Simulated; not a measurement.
**GaGeTe (layers cut from the bulk crystal): the gap up the ladder of methods**

Wanted: a ladder of band gaps for GaGeTe (layers cut from the bulk crystal), from density functionals to G0W0.

Calculated with an electronic-structure code; density functionals, hybrids and G0W0, plane waves, PAW.

This is a report of a sequence of runs, with most program output left out.

### Step 1. The starting structure

The cell holds 6 atoms: 2 Te, 2 Ga and 2 Ge. Cell: a = 4.072 Å, b = 4.072 Å, c = 39.700 Å, α = 90.0°, β = 90.0°, γ = 120.0°. It derives from GaGeTe. Vacuum lies along c.

The structure was relaxed with PBE-D3(BJ). The runs that relaxed it are not among those shown. Spin-orbit coupling is left out unless a step names it. The Coulomb interaction is cut off across the vacuum.

The logs state that the PAW files were generated under PBE.

### Step 2. PBE on the 6×6×1 mesh

Levels along a band path and on the mesh show where this functional puts the band edges.

This step: DFT, PBE, plane waves, PAW; PAW set soft_1.

input.yaml

```yaml
crystal:
  lattice:
    - [4.0721207881, 0.0, 0.0]
    - [-2.0360603941, 3.5265600498, 0.0]
    - [0.0, 0.0, 39.7]
  atoms:
    - { symbol: Te, position: [0.8863649167, 0.7727298333, 0.396238935] }
    - { symbol: Ga, position: [0.21969825, 0.4393965, 0.4283536047] }
    - { symbol: Ge, position: [0.21969825, 0.4393965, 0.4898808998] }
    - { symbol: Ge, position: [0.5530315833, 0.1060631667, 0.5101191002] }
    - { symbol: Ga, position: [0.5530315833, 0.1060631667, 0.5716463953] }
    - { symbol: Te, position: [0.8863649167, 0.7727298333, 0.603761065] }
  periodic: [true, true, false]
kpoints:
  mp_grid: { grid: [6, 6, 1] }
  band_path:
    path:
      - [0, 0, 0]
      - [0.5, 0, 0]
      - [0.3333333333333, 0.3333333333333, 0]
      - [0, 0, 0]
    npoints: 10
hamiltonian:
  xc: pbe
  pseudopotentials: { kind: paw, paw: { folder: soft_1 } }
scf:
  occupations: { method: fermi_dirac, width: 0.02 }
  n_extra_bands: 6
output:
  eigenvalues: true
  write_density: true
  write_potential: true
  elf: true
  volumetric_format: npy
```

On the command line:

```sh
$ dft run input.yaml --threads 4 --pin off --max-ram 17510MiB --backend cpu --events-out ev --progress --plain --runs-dir out
```

It took 10 s on 4 threads of Arm Neoverse V1, shared host; peak memory 1.2 GiB; 40 s of CPU time.

Numbers from this step:

```yaml
filled_bands: 43
gap: 0.9083 eV
valence_top_at: k = (0.100, 0.000, 0.000)
conduction_bottom_at: Γ
least_direct_gap: 0.9718 eV
cell_height: 39.7 Å
thickness_between_outer_atoms: 8.239 Å
ionisation_potential_top_face: 4.998 eV
electron_affinity_top_face: 4.090 eV
```

Over mesh and path the gap is 0.908 eV, from k = (0.100, 0.000, 0.000) to k = Γ. The least direct gap found is 0.972 eV, at k = Γ. On the 6×6×1 mesh alone the same run gives 0.972 eV, so that mesh misses an edge of PBE: 0.972 − 0.908 = +0.064 eV. The program's warnings for this run: xc potential rough in thin density.

### Step 3. PBE+SOC on the 6×6×1 mesh

This run has two-component orbitals with spin-orbit coupling.

This step: DFT, PBE with spin-orbit coupling, plane waves, PAW; PAW set soft_1.

Edit input.yaml of step 2 so:

```diff
@@ -24,6 +24,9 @@
   xc: pbe
-  pseudopotentials: { kind: paw, paw: { folder: soft_1 } }
+  pseudopotentials: { kind: paw_fr, paw: { folder: soft_1 } }
 scf:
   occupations: { method: fermi_dirac, width: 0.02 }
-  n_extra_bands: 6
+  n_extra_bands: 12
+magnetization:
+  noncollinear: true
+  spin_orbit: true
 output:
```

Run time: 2.8 min. Hardware: 4 threads; peak memory 3.9 GiB; 11 min of CPU time.

This step gave:

- filled bands: 86
- gap: 0.8095 eV
- valence top at: k = (0.050, 0.000, 0.000)
- conduction bottom at: Γ
- least direct gap: 0.8229 eV
- cell height: 39.7 Å
- thickness between outer atoms: 8.239 Å
- ionisation potential (top face): 4.887 eV
- electron affinity (top face): 4.077 eV

Over mesh and path the gap is 0.810 eV, from k = (0.050, 0.000, 0.000) to k = Γ. The least direct gap found is 0.823 eV, at k = Γ. On the 6×6×1 mesh alone the same run gives 0.823 eV, so that mesh misses an edge of PBE+SOC: 0.823 − 0.810 = +0.013 eV. PBE+SOC against PBE: 0.810 − 0.908 = −0.098 eV. Mesh, set of files and cutoff are the same, but the valence top lies at another k point, so this need not be the shift of one pair of states. The program's warnings for this run: xc potential rough in thin density.

### Step 4. r2SCAN on the 6×6×1 mesh

r2SCAN is a meta-GGA: it depends on the kinetic-energy density as well as on the density and its gradient.

This step: DFT, r2SCAN, plane waves, PAW; PAW set soft_1.

input.yaml, the sections that differ from step 3:

```yaml
kpoints:
  mp_grid: { grid: [6, 6, 1] }
  band_path:
    path:
      - [0.0, 0.0, 0.0]
      - [0.5, 0.0, 0.0]
      - [0.3333333333, 0.3333333333, 0.0]
      - [0.1, 0.0, 0.0]
    npoints: 1
hamiltonian:
  xc: r2scan
  pseudopotentials: { kind: paw, paw: { folder: soft_1 } }
scf:
  occupations: { method: fixed }
  n_extra_bands: 6
# crystal, output: as in step 3
# magnetization: removed
```

It took 18 s on 4 threads; peak memory 2.2 GiB; 72 s of CPU time.

This step gave:

- gap: 1.212 eV
- valence top at: k = (0.100, 0.000, 0.000)
- conduction bottom at: Γ
- least direct gap: 1.247 eV
- ionisation potential (top face): 5.209 eV
- electron affinity (top face): 3.998 eV

Over mesh and listed points the gap is 1.212 eV, from k = (0.100, 0.000, 0.000) to k = Γ. The least direct gap found is 1.247 eV, at k = Γ. On the 6×6×1 mesh alone the same run gives 1.247 eV, so that mesh misses an edge of r2SCAN: 1.247 − 1.212 = +0.035 eV. r2SCAN against PBE: 1.212 − 0.908 = +0.304 eV. The runs also differ in plane-wave cutoff (420 eV and 500 eV), so how much of this comes from the functional alone is not known. The program's warnings for this run: xc potential rough in thin density.

### Step 5. HSE06 on the 3×3×1 mesh

HSE06 mixes in a quarter of exact exchange at short range.

This step: DFT, HSE06, plane waves, PAW; PAW set soft_1.

Edit input.yaml of step 4 so:

```diff
@@ -14,3 +14,3 @@
 kpoints:
-  mp_grid: { grid: [6, 6, 1] }
+  mp_grid: { grid: [3, 3, 1] }
   band_path:
@@ -23,3 +23,3 @@
 hamiltonian:
-  xc: r2scan
+  xc: hse06
   pseudopotentials: { kind: paw, paw: { folder: soft_1 } }
@@ -28,7 +28,4 @@
   n_extra_bands: 6
+  convergence: { dr2_threshold: 1.0e-10 }
 output:
   eigenvalues: true
-  write_density: true
-  write_potential: true
-  elf: true
-  volumetric_format: npy
```

Run time: 2.2 min. Hardware: 4 threads; peak memory 4.9 GiB.

Numbers from this step:

- gap: 1.641 eV
- valence top at: k = (0.100, 0.000, 0.000)
- conduction bottom at: Γ
- least direct gap: 1.672 eV
- ionisation potential (top face): 5.361 eV
- electron affinity (top face): 3.720 eV
- exact-exchange fraction: 0.25

Over mesh and listed points the gap is 1.641 eV, from k = (0.100, 0.000, 0.000) to k = Γ. The least direct gap found is 1.672 eV, at k = Γ. On the 3×3×1 mesh alone the same run gives 1.672 eV, so that mesh misses an edge of HSE06: 1.672 − 1.641 = +0.031 eV. HSE06 against PBE: 1.641 − 0.908 = +0.733 eV. The runs also differ in mesh (6×6×1 and 3×3×1), so how much of this comes from the functional alone is not known.

### Step 6. PBE0 on the 3×3×1 mesh

PBE0 mixes in a quarter of exact exchange at all distances.

This step: DFT, PBE0, plane waves, PAW; PAW set soft_1.

Edit input.yaml of step 5 so:

```diff
@@ -23,3 +23,3 @@
 hamiltonian:
-  xc: hse06
+  xc: pbe0
   pseudopotentials: { kind: paw, paw: { folder: soft_1 } }
@@ -28,4 +28,7 @@
   n_extra_bands: 6
-  convergence: { dr2_threshold: 1.0e-10 }
 output:
   eigenvalues: true
+  write_density: true
+  write_potential: true
+  elf: true
+  volumetric_format: npy
```

It took 2.2 min on 4 threads; peak memory 4.9 GiB.

This step gave:

```
gap                             : 2.278 eV
valence top at                  : k = (0.100, 0.000, 0.000)
conduction bottom at            : Γ
least direct gap                : 2.321 eV
ionisation potential (top face) : 5.660 eV
electron affinity (top face)    : 3.382 eV
exact-exchange fraction         : 0.25
```

Over mesh and listed points the gap is 2.278 eV, from k = (0.100, 0.000, 0.000) to k = Γ. The least direct gap found is 2.321 eV, at k = Γ. On the 3×3×1 mesh alone the same run gives 2.321 eV, so that mesh misses an edge of PBE0: 2.321 − 2.278 = +0.043 eV. PBE0 against HSE06: 2.278 − 1.641 = +0.637 eV, with the same mesh, files and cutoff, and both edges at the same k points. The program's warnings for this run: xc potential rough in thin density.

### Step 7. G0W0@PBE, 6×6×1 mesh, 678 empty bands, screening to 65 eV, PAW set soft_1 files

G0W0 replaces the xc potential by a self-energy built once from the orbitals of the start. Levels are corrected in the window of bands that the input names, at points of the mesh.

This step: G0W0 on PBE, plane waves, PAW; PAW set soft_1.

Edit input.yaml of step 6 so:

```diff
@@ -14,12 +14,5 @@
 kpoints:
-  mp_grid: { grid: [3, 3, 1] }
-  band_path:
-    path:
-      - [0.0, 0.0, 0.0]
-      - [0.5, 0.0, 0.0]
-      - [0.3333333333, 0.3333333333, 0.0]
-      - [0.1, 0.0, 0.0]
-    npoints: 1
+  mp_grid: { grid: [6, 6, 1] }
 hamiltonian:
-  xc: pbe0
+  xc: pbe
   pseudopotentials: { kind: paw, paw: { folder: soft_1 } }
@@ -27,8 +20,8 @@
   occupations: { method: fixed }
-  n_extra_bands: 6
-output:
-  eigenvalues: true
-  write_density: true
-  write_potential: true
-  elf: true
-  volumetric_format: npy
+  convergence: { dr2_threshold: 1.0e-10 }
+gw:
+  n_empty_bands: 678
+  ecut_chi: 65.0
+  qp_bands: [v2, c2]
+  qp_kpoints: band_edges
+  screening: { model: contour_deformation }
```

It took 12 min on 4 threads; peak memory 6.4 GiB; 46 min of CPU time.

This step gave:

* bands summed: 721
* plane waves in the screening matrix: 707
* G0W0 gap over the corrected points: 1.727 eV
* k of the valence top: 0, 0, 0
* k of the conduction bottom: 0, 0, 0
* starting gap on the mesh: 0.9719 eV
* Z at the valence top: 0.7238
* Z at the conduction bottom: 0.7319
* least direct G0W0 gap over the corrected points: 1.727 eV

Over 6 of 7 irreducible mesh points the G0W0 gap is 1.727 eV, direct, at k = Γ. The PBE gap of this run on the mesh is 0.972 eV. Other states bound it: the two that bound the G0W0 gap lie 0.977 eV apart in PBE, so state for state the correction is 1.727 − 0.977 = +0.750 eV, while gap against gap it is 1.727 − 0.972 = +0.755 eV.

### Step 8. Gap and time by level

Each gap is the least one over the points named; times are wall times on shared hosts, not benchmarks. A G0W0 time includes the run's own self-consistent start. Runs with listed points see these and the mesh alone, so an edge that moves elsewhere is missed. Rows marked * are further runs, not shown as steps, whose inputs differ from the G0W0 step on the same start in the columns given; solver thresholds can differ too. Rows marked ? have an edge level that the program doubts.

```tsv
level	mesh	files, cutoff	bands summed, screening	points	gap (eV)	valence top	conduction bottom	least direct gap (eV)	time
PBE	6×6×1	soft_1 PAW, 420 eV	-	mesh and path	0.908	(0.100, 0.000, 0.000)	Γ	0.972	10 s
PBE+SOC	6×6×1	soft_1 PAW, 420 eV	-	mesh and path	0.810	(0.050, 0.000, 0.000)	Γ	0.823	2.8 min
r2SCAN	6×6×1	soft_1 PAW, 500 eV	-	mesh and listed points	1.212	(0.100, 0.000, 0.000)	Γ	1.247	18 s
HSE06	3×3×1	soft_1 PAW, 420 eV	-	mesh and listed points	1.641	(0.100, 0.000, 0.000)	Γ	1.672	2.2 min
PBE0	3×3×1	soft_1 PAW, 420 eV	-	mesh and listed points	2.278	(0.100, 0.000, 0.000)	Γ	2.321	2.2 min
G0W0@PBE*?	6×6×1	soft_1 PAW, 420 eV	154, 19.5 eV	6 of 7 irreducible mesh points	1.749	Γ	Γ	1.749	73 s
G0W0@PBE*	6×6×1	soft_1 PAW, 420 eV	358, 39 eV	6 of 7 irreducible mesh points	1.670	Γ	Γ	1.670	3.2 min
G0W0@PBE	6×6×1	soft_1 PAW, 420 eV	721, 65 eV	6 of 7 irreducible mesh points	1.727	Γ	Γ	1.727	12 min
G0W0@PBE*	3×3×1	soft_1 PAW, 420 eV	358, 39 eV	2 of 3 irreducible mesh points	1.376	Γ	Γ	1.376	41 s
```

### Step 9. Results

| Quantity | Value |
| --- | --- |
| PBE, over mesh and path | 0.908 eV |
| PBE+SOC, over mesh and path | 0.810 eV |
| r2SCAN, over mesh and listed points | 1.212 eV |
| HSE06, over mesh and listed points | 1.641 eV |
| PBE0, over mesh and listed points | 2.278 eV |
| G0W0@PBE (721 bands, 6×6×1), over 6 of 7 irreducible mesh points | 1.727 eV |
| known limits | finite bands, screening cutoff and k mesh; no spin-orbit coupling in G0W0; d shells not analysed; screening cutoff under 40 eV in some runs |

What this shows: The rows run from 0.810 eV (PBE+SOC) to 2.278 eV (PBE0). They differ in mesh, plane-wave cutoff, bands and screening cutoff of G0W0 and the points over which the gap was sought as well as in level, so only pairs that share these are like for like. PBE0 against HSE06: 2.278 − 1.641 = +0.637 eV, with the same mesh, files and cutoff, and both edges at the same k points. G0W0@PBE (721 bands, 6×6×1) moves the gap of its own start on the mesh by 1.727 − 0.972 = +0.755 eV, with other states at the edges (they lie 0.977 eV apart at the start). Over mesh and path, PBE puts the valence top at k = (0.100, 0.000, 0.000), where no G0W0 correction was computed. The G0W0 gap over the whole zone is therefore not known from this run; at its settings it can only be equal to or under the 1.727 eV found, and no correction is carried over from another point. For the start itself the gap is 0.908 eV over mesh and path and 0.972 eV on the mesh of the G0W0 run. What spin-orbit coupling does to the G0W0 levels was not computed, so no sum with the G0W0 gap is formed. For G0W0@PBE: from 154 bands and 19.5 eV to 721 bands and 65 eV the gap moves by 1.727 − 1.749 = −0.022 eV (rung by rung 1.749, 1.670, 1.727 eV); bands and screening cutoff rise together, so their parts are not told apart. An edge row is in doubt in the run with 154 bands, so no limit is drawn and it is not known. With the 3×3×1 mesh in place of the 6×6×1 mesh and all else as in the G0W0@PBE row with 358 bands, the gap differs by 1.376 − 1.670 = −0.294 eV, and that of the start by 0.953 − 0.972 = −0.019 eV. The G0W0 runs are scalar-relativistic. One-shot GW is known to converge slowly in bands for compounds with shallow d shells. The cell holds Ga; the filling of the d shell and its place against the gap were not analysed here. G0W0 is shown with one set of atomic data (soft_1 PAW), so the error from the files is not known here. A screening cutoff under 40 eV is crude: G0W0@PBE with 154 bands at 19.5 eV and G0W0@PBE with 358 bands at 39 eV. Failed or unusable runs of this series, left out of the table: G0W0@HSE06 (6×6×1 mesh, soft_1 PAW files, 420 eV, 315 empty bands) reached its time limit after 20 min; G0W0@PBE (6×6×1 mesh, soft_1 PAW files, 420 eV, 1246 empty bands) reached its time limit after 25 min.

[Paths, hosts, dates, memory and timing lines, banners, echoed tables and standing remarks are left out of the program output.]

[Logs are printed without paths, hosts, clocks, repeated set-up lines and the standing remarks that a program may print on its own settings, such as how far it seeks lower states.]

[Runs of the session that timed out or met a known fault of the program may be left out.]

[Cells called generated may have been cut or substituted from an entry of the Crystallography Open Database or the Materials Project.]

[Hosts, paths, dates, database ids (printed as entryN), source tags and the programs' standing remarks are cut or masked in the printed files.]
